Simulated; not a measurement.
**MnPt3: parallel and opposed starts**

Aim: find out whether MnPt3 carries moments, and which collinear order costs least.

Calculated with an electronic-structure code; PBE; plane-wave spin-polarised DFT, collinear, default PAW files, self-consistent single point.

## (1) The structure

Symmetry: Pm-3m, No. 221, cubic system. The conventional cell has a = 3.900 Å, b = 3.900 Å, c = 3.900 Å, α = 90.00°, β = 90.00°, γ = 90.00°. Nearest to Mn lie 12 Pt at 2.76 Å. Nearest to Pt lie 4 Mn at 2.76 Å and 8 Pt at 2.76 Å. Farther neighbours are not listed.

## (2) Order 1, typed as ferro +

The first start has every moment pointing the same way.

input.yaml reads:

```yaml
crystal:
  lattice:
    - [3.9, 0.0, 0.0]
    - [0.0, 3.9, 0.0]
    - [0.0, 0.0, 3.9]
  atoms:
    - { symbol: Mn, position: [0.0, 0.0, 0.0], spin: 3.5 }
    - { symbol: Pt, position: [0.0, 0.5, 0.5] }
    - { symbol: Pt, position: [0.5, 0.0, 0.5] }
    - { symbol: Pt, position: [0.5, 0.5, 0.0] }
magnetization:
  spin_polarized: true
kpoints:
  mp_grid: { grid: [12, 12, 12] }
hamiltonian:
  xc: pbe
scf:
  occupations: { method: fermi_dirac, width: 0.05 }
  lower_state_search: "off"
checkpoint:
  write: ground.run
  compress: false
  write_wavefunctions: false
  write_every: 100000
output:
  write_density: true
  write_potential: true
  elf: true
  volumetric_format: npy
```

Launch:

```sh
$ dft run input.yaml --threads 2 --pin off --max-ram 5120MiB --backend cpu --events-out ev --progress --plain --runs-dir out
```

Numbers of over 12 decimals in the logs are rounded to 6 here.

The program printed:

```text
Engine: dft, aarch64-unknown-linux-gnu
Pseudopotentials: kind: paw
Pseudopotential: Mn, paw, valence charge 15, recommended cutoff 420 eV (normal), Mn.paw
Pseudopotential: Pt, paw, valence charge 18, recommended cutoff 420 eV (normal), Pt.paw
Functional definition: PBE
  parameter kappa = 0.804
  parameter beta = 0.066725
  exchange = pbe_x(kappa = kappa, mu = beta*pi^2/3)
  correlation = pbe_c(beta = beta)
Crystal: 4 atoms, lattice volume = 59.319 Å³
Basis set: ecut = 420 eV, 1189 PW (Γ)
Bands: 44, of which v1, the nominal top of the filled ones, is band 35 counted from 1 (34 counted from 0)
Symmetry: 48 space group operations
Space group: Pm-3m (ITA 221), of the structure as read, at distance tolerance 3.9e-5 Å
Magnetic group: BNS 221.92 (UNI 1594), of the structure as read, at distance tolerance 3.9e-5 Å
k-points: 84 of 1728
Non-local potential: Mn, projectors of the file, l = 0: 3, l = 1: 2, l = 2: 3, l = 3: 1
Non-local potential: Pt, projectors of the file, l = 0: 3, l = 1: 2, l = 2: 2, l = 3: 1
PAW form: soft (Blöchl's): semilocal exchange-correlation on the pseudo side does not see the compensation charge
PAW one-centre angular grid: Mn, 590 points (default); XC on 64 Gauss nodes
PAW one-centre angular grid: Pt, 590 points (default); XC on 64 Gauss nodes
Initial density: superposition of atomic densities (chi_scale 0.1, normalization cell, long waves kept (reshape's long-wave potential 0.00 eV rms))
Starting moments: Σ|m| = 3.5 μB on 1 of 4 sites
Initial wavefunctions: pseudopotential atomic-orbital guess
Functional: x = pbe(κ = 0.804, μ = 0.219515), c = pbe(β = 0.066725)
SCF iter   1: F=—  HF=-41484.550886 eV  |F-HF|=—  |Δ(HF+E_count)|=         —  Δρ=3.59e-1 (↑1.40e-1 ↓3.59e-1)  dr2=2.01e2  dr2_m=8.21e0  M=1.090 μB ∫|m|=1.121 μB  β_m=0.30  ethr=3.10e-3  ⟨swp⟩=5.8  Hψ=23889  notcnv=0  defer=50
preconditioner: auto → Kerker (q_TF=auto, 2.798 Å⁻¹)  [metal: Δε(μ)=0.003 eV  Ē_g=8.510 eV  σ=0.050 eV  W_gap=0.02  n_scr=26 (ndim 8)  ℏωp=29.3 eV  f_vac=0.000  D(μ)=7.25/eV (n_scr^D=92)]
spin=Collinear: Kerker preconditioning applied to the charge; magnetization (m = ρ↑ − ρ↓) channel mixes plain (no charge-response kernel on spin).
SCF iter   2: F=—  HF=-41474.835818 eV  |F-HF|=—  |Δ(HF+E_count)|=    9.72e0  Δρ=2.01e-1 (↑2.01e-1 ↓9.95e-2)  dr2=4.71e1  dr2_m=1.46e0  M=2.860 μB ∫|m|=2.930 μB  β_m=0.30  ethr=3.10e-3  ⟨swp⟩=4.0  Hψ=17731  notcnv=0  defer=344
SCF iter   3: F=—  HF=-41469.770365 eV  |F-HF|=—  |Δ(HF+E_count)|=    5.07e0  Δρ=5.19e-2 (↑2.58e-2 ↓5.19e-2)  dr2=2.32e0  dr2_m=2.11e-1  M=3.966 μB ∫|m|=4.064 μB  β_m=0.30  ethr=3.10e-3  ⟨swp⟩=3.9  Hψ=16713  notcnv=0  defer=403
SCF iter   4: F=—  HF=-41469.553051 eV  |F-HF|=—  |Δ(HF+E_count)|=   2.17e-1  Δρ=6.23e-2 (↑6.23e-2 ↓1.30e-2)  dr2=2.75e0  dr2_m=4.59e-1  M=4.114 μB ∫|m|=4.233 μB  β_m=0.30  ethr=3.10e-3  ⟨swp⟩=3.3  Hψ=14729  notcnv=0  defer=400
SCF iter   5: F=—  HF=-41469.205905 eV  |F-HF|=—  |Δ(HF+E_count)|=   3.47e-1  Δρ=2.72e-2 (↑1.42e-2 ↓2.72e-2)  dr2=1.38e-1  dr2_m=2.11e-1  M=4.074 μB ∫|m|=4.224 μB  β_m=0.30  ethr=3.10e-3  ⟨swp⟩=2.5  Hψ=12683  notcnv=0  defer=361
SCF iter   6: F=—  HF=-41469.237113 eV  |F-HF|=—  |Δ(HF+E_count)|=   3.12e-2  Δρ=2.17e-2 (↑9.43e-3 ↓2.17e-2)  dr2=1.37e-1  dr2_m=1.25e-1  M=4.073 μB ∫|m|=4.243 μB  β_m=0.30  ethr=2.00e-4  ⟨swp⟩=2.5  Hψ=10782  notcnv=0  defer=364
Mixer restart at iter 6: flushing history
spin-set hold released at iteration 6 (the charge has settled, or the pull on large starting moments outlasts its swing): the magnetisation degrees of freedom join the quasi-Newton model from the next iteration; the mixer history was flushed
SCF iter   7: F=—  HF=-41469.240520 eV  |F-HF|=—  |Δ(HF+E_count)|=   3.41e-3  Δρ=1.70e-2 (↑1.70e-2 ↓1.18e-2)  dr2=1.73e-2  dr2_m=1.11e-1  M=4.152 μB ∫|m|=4.334 μB  β_m=0.51  ethr=1.99e-4  ⟨swp⟩=2.1  Hψ=9117  notcnv=0  defer=368
SCF iter   8: F=—  HF=-41469.256715 eV  |F-HF|=—  |Δ(HF+E_count)|=   1.62e-2  Δρ=8.94e-3 (↑7.64e-3 ↓8.94e-3)  dr2=2.76e-3  dr2_m=3.71e-2  M=4.164 μB ∫|m|=4.366 μB  β_m=0.75  ethr=2.51e-5  ⟨swp⟩=2.1  Hψ=11671  notcnv=0  defer=369
SCF iter   9: F=—  HF=-41469.266021 eV  |F-HF|=—  |Δ(HF+E_count)|=   9.31e-3  Δρ=2.98e-3 (↑1.77e-3 ↓2.98e-3)  dr2=2.15e-3  dr2_m=2.93e-3  M=4.197 μB ∫|m|=4.424 μB  β_m=0.79  ethr=4.01e-6  ⟨swp⟩=2.0  Hψ=10839  notcnv=0  defer=370
SCF iter  10: F=—  HF=-41469.266762 eV  |F-HF|=—  |Δ(HF+E_count)|=   7.41e-4  Δρ=7.05e-4 (↑6.57e-4 ↓7.05e-4)  dr2=1.32e-3  dr2_m=1.31e-5  M=4.209 μB ∫|m|=4.447 μB  β_m=0.74  ethr=3.12e-6  ⟨swp⟩=1.6  Hψ=8804  notcnv=0  defer=370
SCF iter  11: F=—  HF=-41469.266642 eV  |F-HF|=—  |Δ(HF+E_count)|=   1.20e-4  Δρ=2.55e-4 (↑2.55e-4 ↓8.37e-5)  dr2=8.83e-5  dr2_m=6.05e-6  M=4.214 μB ∫|m|=4.452 μB  β_m=0.87  ethr=1.91e-6  ⟨swp⟩=1.2  Hψ=7115  notcnv=0  defer=370
SCF iter  12: F=—  HF=-41469.266636 eV  |F-HF|=—  |Δ(HF+E_count)|=   6.07e-6  Δρ=1.75e-4 (↑1.75e-4 ↓8.74e-5)  dr2=3.80e-5  dr2_m=2.91e-6  M=4.217 μB ∫|m|=4.456 μB  β_m=0.93  ethr=1.28e-7  ⟨swp⟩=1.9  Hψ=8407  notcnv=0  defer=370
SCF iter  13: F=—  HF=-41469.266633 eV  |F-HF|=—  |Δ(HF+E_count)|=   2.73e-6  Δρ=8.09e-5 (↑8.09e-5 ↓4.01e-5)  dr2=8.17e-6  dr2_m=6.23e-7  M=4.217 μB ∫|m|=4.456 μB  β_m=0.80  ethr=5.51e-8  ⟨swp⟩=1.0  Hψ=7038  notcnv=0  defer=370
SCF iter  14: F=—  HF=-41469.266633 eV  |F-HF|=—  |Δ(HF+E_count)|=   6.80e-7  Δρ=2.67e-5 (↑2.67e-5 ↓1.17e-5)  dr2=8.34e-7  dr2_m=7.89e-8  M=4.217 μB ∫|m|=4.457 μB  β_m=0.80  ethr=1.18e-8  ⟨swp⟩=1.1  Hψ=7024  notcnv=0  defer=370
SCF iter  15: F=-41469.266632 eV  HF=-41469.266632 eV  |F-HF|=1.47e-8  |Δ(HF+E_count)|=   6.42e-8  Δρ=3.44e-6 (↑3.44e-6 ↓1.76e-6)  dr2=1.68e-8  dr2_m=1.14e-9  M=4.218 μB ∫|m|=4.457 μB  ethr=1.45e-10  ⟨swp⟩=7.1  Hψ=21902  notcnv=0
SCF 1 converged in 15 iterations: F = -41469.266632 eV  dr2 = 1.68e-8
  greatest PAW one-centre occupation: 1.002 electrons in one spin orbital (limit 2), on the Mn atom at site 0 (counted from 0), in its partial waves of l = 1
SCF converged after 15 iterations
Magnetization: 4.2176 μB (36.6088 up, 32.3912 down)
Absolute magnetization: 4.4590 μB (∫|ρ↑−ρ↓|, with the PAW one-centre terms)
Spin contamination: 0.2239 ħ² per cell (⟨S²⟩ above its minimum at these occupations)
Per-site moments (μB) at R_I (Å): [(3.759547, 1.137558), (0.151008, 1.137558), (0.151008, 1.137558), (0.151008, 1.137558)]
Free energy (F): -41469.266632 eV
Harris-Foulkes:  -41469.266632 eV  (|F-HF|=1.47e-8)
Internal energy: -41469.241734 eV  (E = F + TS)
E sigma→0 (E₀):  -41469.254183 eV
Entropy (-TS):   -0.024899 eV (-6.225 meV/atom)
Fermi energy:    21.450299 eV
--- Per-component energies (eV) ---
  E_band       = -629.211493
  E_kinetic    = 2215.969239
  E_local      = -6259.449189  (includes V_loc(G=0)·N_el)
  E_nonlocal   = 845.135838
  E_hartree    = 2396.610030
  E_xc         = -899.610234
  E_vxc        = -1054.793703  (∫ρ·V_xc dr)
  E_paw        = -29665.343330  (= ΣΔE_a)
  E_vpaw       = -1169.291509  (= ΣTr[D̂ρ^β])
  E_aug_tail   = 0.000548  (compensation charges beyond the density's cutoff)
  E_ewald      = -10102.554636
  E_smearing   = -0.024899  (= −TS)
  E_closure    = 0.000000  (closes the sum)
  Σ components = -41469.266632   (vs F -41469.266632, Δ=0.00e0)
--- Band table (eV; the first three rows and the last of 168) ---
  k-point 0 ↑: bands = [... 31 lower, 21.2572, 21.2572, 21.5487, 22.0175, 22.0175, 22.0175, 23.2256, 23.2256, ... 5 higher]
  k-point 1 ↑: bands = [... 31 lower, 21.0207, 21.2562, 21.4689, 21.6644, 21.6644, 22.0177, 22.7814, 23.8074, ... 5 higher]
  k-point 2 ↑: bands = [... 31 lower, 20.9003, 21.2535, 21.2569, 21.2569, 21.2599, 21.7564, 22.0183, 24.8165, ... 5 higher]
  k-point 83 ↓: bands = [... 31 lower, 21.1222, 21.7074, 21.7074, 21.7074, 23.4107, 23.4107, 23.4107, 23.8179, ... 5 higher]
```

The job ended after 33 s (2 threads of Arm Neoverse N1, shared host; peak memory 0.54 GiB).

Site moment by atom:

| atom | site moment (μB) |
| --- | --- |
| Mn1 | 3.76 |
| Pt2 | 0.15 |
| Pt3 | 0.15 |
| Pt4 | 0.15 |

The run ends ferromagnetic, with moments up to 3.76 μB.

Spin density in the ac plane at fractional y = 0.000, with atoms of Mn and Pt within 0.2 Å of it.

Values in e/Å³, 14 rows by 14 columns, each cell a mean:
```
5.0 3.0 0.9 0.2 0.1 0.0 0.0 0.0 0.0 0.0 0.1 0.3 1.4 3.6
1.9 1.2 0.4 0.1 0.0 0.0 0.0 0.0 0.0 0.0 0.1 0.2 0.6 1.4
0.4 0.3 0.1 0.1 0.0 0.0 0.0 0.0 0.0 0.0 0.0 0.1 0.2 0.3
0.1 0.1 0.0 0.0 0.0 0.0 0.0 0.0 0.0 0.0 0.0 0.0 0.1 0.1
0.0 0.0 0.0 0.0 0.0 0.0 0.0 0.1 0.0 0.0 0.0 0.0 0.0 0.0
0.0 0.0 0.0 0.0 0.0 0.0 0.1 0.1 0.1 0.0 0.0 0.0 0.0 0.0
0.0 0.0 0.0 0.0 0.0 0.1 0.1 0.1 0.1 0.1 0.0 0.0 0.0 0.0
0.0 0.0 0.0 0.0 0.0 0.1 0.1 0.1 0.1 0.0 0.0 0.0 0.0 0.0
0.0 0.0 0.0 0.0 0.0 0.0 0.1 0.1 0.0 0.0 0.0 0.0 0.0 0.0
0.1 0.1 0.0 0.0 0.0 0.0 0.0 0.0 0.0 0.0 0.0 0.0 0.0 0.1
0.3 0.2 0.1 0.0 0.0 0.0 0.0 0.0 0.0 0.0 0.0 0.1 0.1 0.2
1.2 0.8 0.3 0.1 0.0 0.0 0.0 0.0 0.0 0.0 0.0 0.1 0.4 0.9
4.1 2.5 0.8 0.2 0.1 0.0 0.0 0.0 0.0 0.0 0.1 0.3 1.2 3.0
6.9 4.1 1.2 0.3 0.1 0.0 0.0 0.0 0.0 0.0 0.1 0.4 1.9 5.0
```
Columns run along a (3.9 Å), rows up along c (3.9 Å). Atoms in or near the plane, at fractional coordinates: Mn at (0.00, 0.00), Pt at (0.50, 0.50).

Valence density in the ac plane at fractional y = 0.000, with atoms of Mn and Pt within 0.2 Å of it. It is the smooth field of the valence electrons, not physical close to the nuclei.

Values in e/Å³, 14 rows by 14 columns, each cell a mean:
```
19 11  3  1  0  0  0  0  0  0  0  1  5 14
 7  4  1  0  0  0  0  0  0  0  0  1  2  5
 1  1  0  0  0  0  0  1  0  0  0  0  1  1
 0  0  0  0  0  1  1  2  1  1  0  0  0  0
 0  0  0  0  1  3  4  5  4  2  1  0  0  0
 0  0  0  1  2  5  8 10  8  4  1  0  0  0
 0  0  0  1  2  7 10 12 10  5  2  1  0  0
 0  0  0  1  2  6  9 10  8  4  1  0  0  0
 0  0  0  0  1  3  6  7  5  3  1  0  0  0
 0  0  0  0  1  1  2  2  2  1  0  0  0  0
 1  1  0  0  0  0  1  1  1  0  0  0  0  1
 4  3  1  0  0  0  0  0  0  0  0  0  1  3
16 10  3  1  0  0  0  0  0  0  0  1  4 11
25 16  4  1  0  0  0  0  0  0  0  1  7 19
```
Columns run along a (3.9 Å), rows up along c (3.9 Å). Atoms in or near the plane, at fractional coordinates: Mn at (0.00, 0.00), Pt at (0.50, 0.50).

ELF in the ac plane at fractional y = 0.000, with atoms of Mn and Pt within 0.2 Å of it. It is the smooth field of the valence electrons, not physical close to the nuclei.

Ten even steps from '_' (0.13) to '@' (0.88), each cell a mean:
```
@@##==________________..++%%
**++::____..........____--++
::..____..::::::::::..____..
______..::----==--::::..____
____..::--++****++==::::..__
____..::==**######++--::..__
____..::==**######**==::..__
____..::==**######**--::..__
____..::--++******++--::..__
____..::::--======--::..____
..____..::::::::::::..______
++--..__............____::==
%%##--________________..++##
@@%%++..______________::**@@
```
Columns run along a (3.9 Å), rows up along c (3.9 Å). Atoms in or near the plane, at fractional coordinates: Mn at (0.00, 0.00), Pt at (0.50, 0.50).

## (3) Order 2, typed as antiferro q=(0,1/2,1/2) +−

Wavevectors q are in fractions of the reciprocal vectors of the first cell as typed.

Opposed moments come next; the k mesh has the same density, so that energies compare.

This order needs a doubled cell of 8 atoms.

input.yaml, the sections that differ from step 2:

```yaml
crystal:
  lattice:
    - [3.9, 0.0, 0.0]
    - [0.0, 7.8, 0.0]
    - [0.0, 3.9, 3.9]
  atoms:
    - { symbol: Mn, position: [0.0, 0.0, 0.0], spin: 3.5 }
    - { symbol: Mn, position: [0.0, 0.5, 0.0], spin: -3.5 }
    - { symbol: Pt, position: [0.0, 0.0, 0.5] }
    - { symbol: Pt, position: [0.0, 0.5, 0.5] }
    - { symbol: Pt, position: [0.5, 0.75, 0.5] }
    - { symbol: Pt, position: [0.5, 0.25, 0.5] }
    - { symbol: Pt, position: [0.5, 0.25, 0.0] }
    - { symbol: Pt, position: [0.5, 0.75, 0.0] }
kpoints:
  mp_grid: { grid: [12, 6, 12] }
# magnetization, hamiltonian, scf, checkpoint: as in step 2
# output: removed
```

The program printed:

```text
[...]
Crystal: 8 atoms, lattice volume = 118.638 Å³
Basis set: ecut = 420 eV, 2321 PW (Γ)
Bands: 87, of which v1, the nominal top of the filled ones, is band 69 counted from 1 (68 counted from 0)
Symmetry: 16 space group operations
[...]
k-points: 112 of 864
[...]
Starting moments: Σ|m| = 7 μB on 2 of 8 sites
Starting magnetic order: antiferromagnet; a translation exchanges its spin sublattices: spin-degenerate at every k-point
[...]
SCF iter   1: F=—  HF=-82969.108862 eV  |F-HF|=—  |Δ(HF+E_count)|=         —  Δρ=2.74e-1 (↑2.74e-1 ↓2.74e-1)  dr2=4.05e2  dr2_m=1.68e1  M=0.000 μB ∫|m|=1.396 μB  β_m=0.30  ethr=3.10e-3  ⟨swp⟩=4.7  Hψ=29446  notcnv=0  defer=338
[...]
SCF iter  13: F=-82938.471936 eV  HF=-82938.471936 eV  |F-HF|=2.26e-9  |Δ(HF+E_count)|=   8.38e-9  Δρ=1.35e-6 (↑1.35e-6 ↓1.35e-6)  dr2=5.15e-9  dr2_m=7.11e-10  M=0.000 μB ∫|m|=8.132 μB  ethr=7.25e-11  ⟨swp⟩=2.0  Hψ=17892  notcnv=0
SCF 1 converged in 13 iterations: F = -82938.471936 eV  dr2 = 5.15e-9
[...]
SCF converged after 13 iterations
Magnetization: 0.0000 μB (69.0000 up, 69.0000 down)
Absolute magnetization: 8.1589 μB (∫|ρ↑−ρ↓|, with the PAW one-centre terms)
[...]
Per-site moments (μB) at R_I (Å): [(3.736820, 1.137558), (-3.736820, 1.137558), (2.2272234524695174e-16, 1.137558), (-2.9770471288212725e-16, 1.137558), (-1.2209250855681815e-17, 1.137558), (2.206093017113779e-17, 1.137558), (-2.804602931183255e-16, 1.137558), (3.6349686371010934e-16, 1.137558)]
Free energy (F): -82938.471936 eV
[...]
Internal energy: -82938.410110 eV  (E = F + TS)
E sigma→0 (E₀):  -82938.441023 eV
Entropy (-TS):   -0.061825 eV (-7.728 meV/atom)
Fermi energy:    21.495688 eV
[...]
```

It took 79 s on 2 threads; peak memory 1.4 GiB.

Site moment by atom:

| atom | site moment (μB) |
| --- | --- |
| Mn1 | 3.74 |
| Mn2 | -3.74 |
| Pt3 | 0.00 |
| Pt4 | 0.00 |
| Pt5 | 0.00 |
| Pt6 | 0.00 |
| Pt7 | 0.00 |
| Pt8 | 0.00 |

The run ends antiferromagnetic, with moments up to 3.74 μB, 7.67 meV an atom above the first run in free energy.

(Continued in part 2 of 2.)

[Logs and program files are shortened in this print: banners, set-up blocks, solver, clock and traceback lines can be left out without a mark of their own.]

[Logs are printed without paths, hosts, clocks, repeated set-up lines and the standing remarks that a program may print on its own settings, such as how far it seeks lower states.]

[Hosts, paths, dates, database ids (printed as entryN), source tags and the programs' standing remarks are cut or masked in the printed files.]

[Where a cell is said to come from a database of computed structures, the database is the Materials Project.]
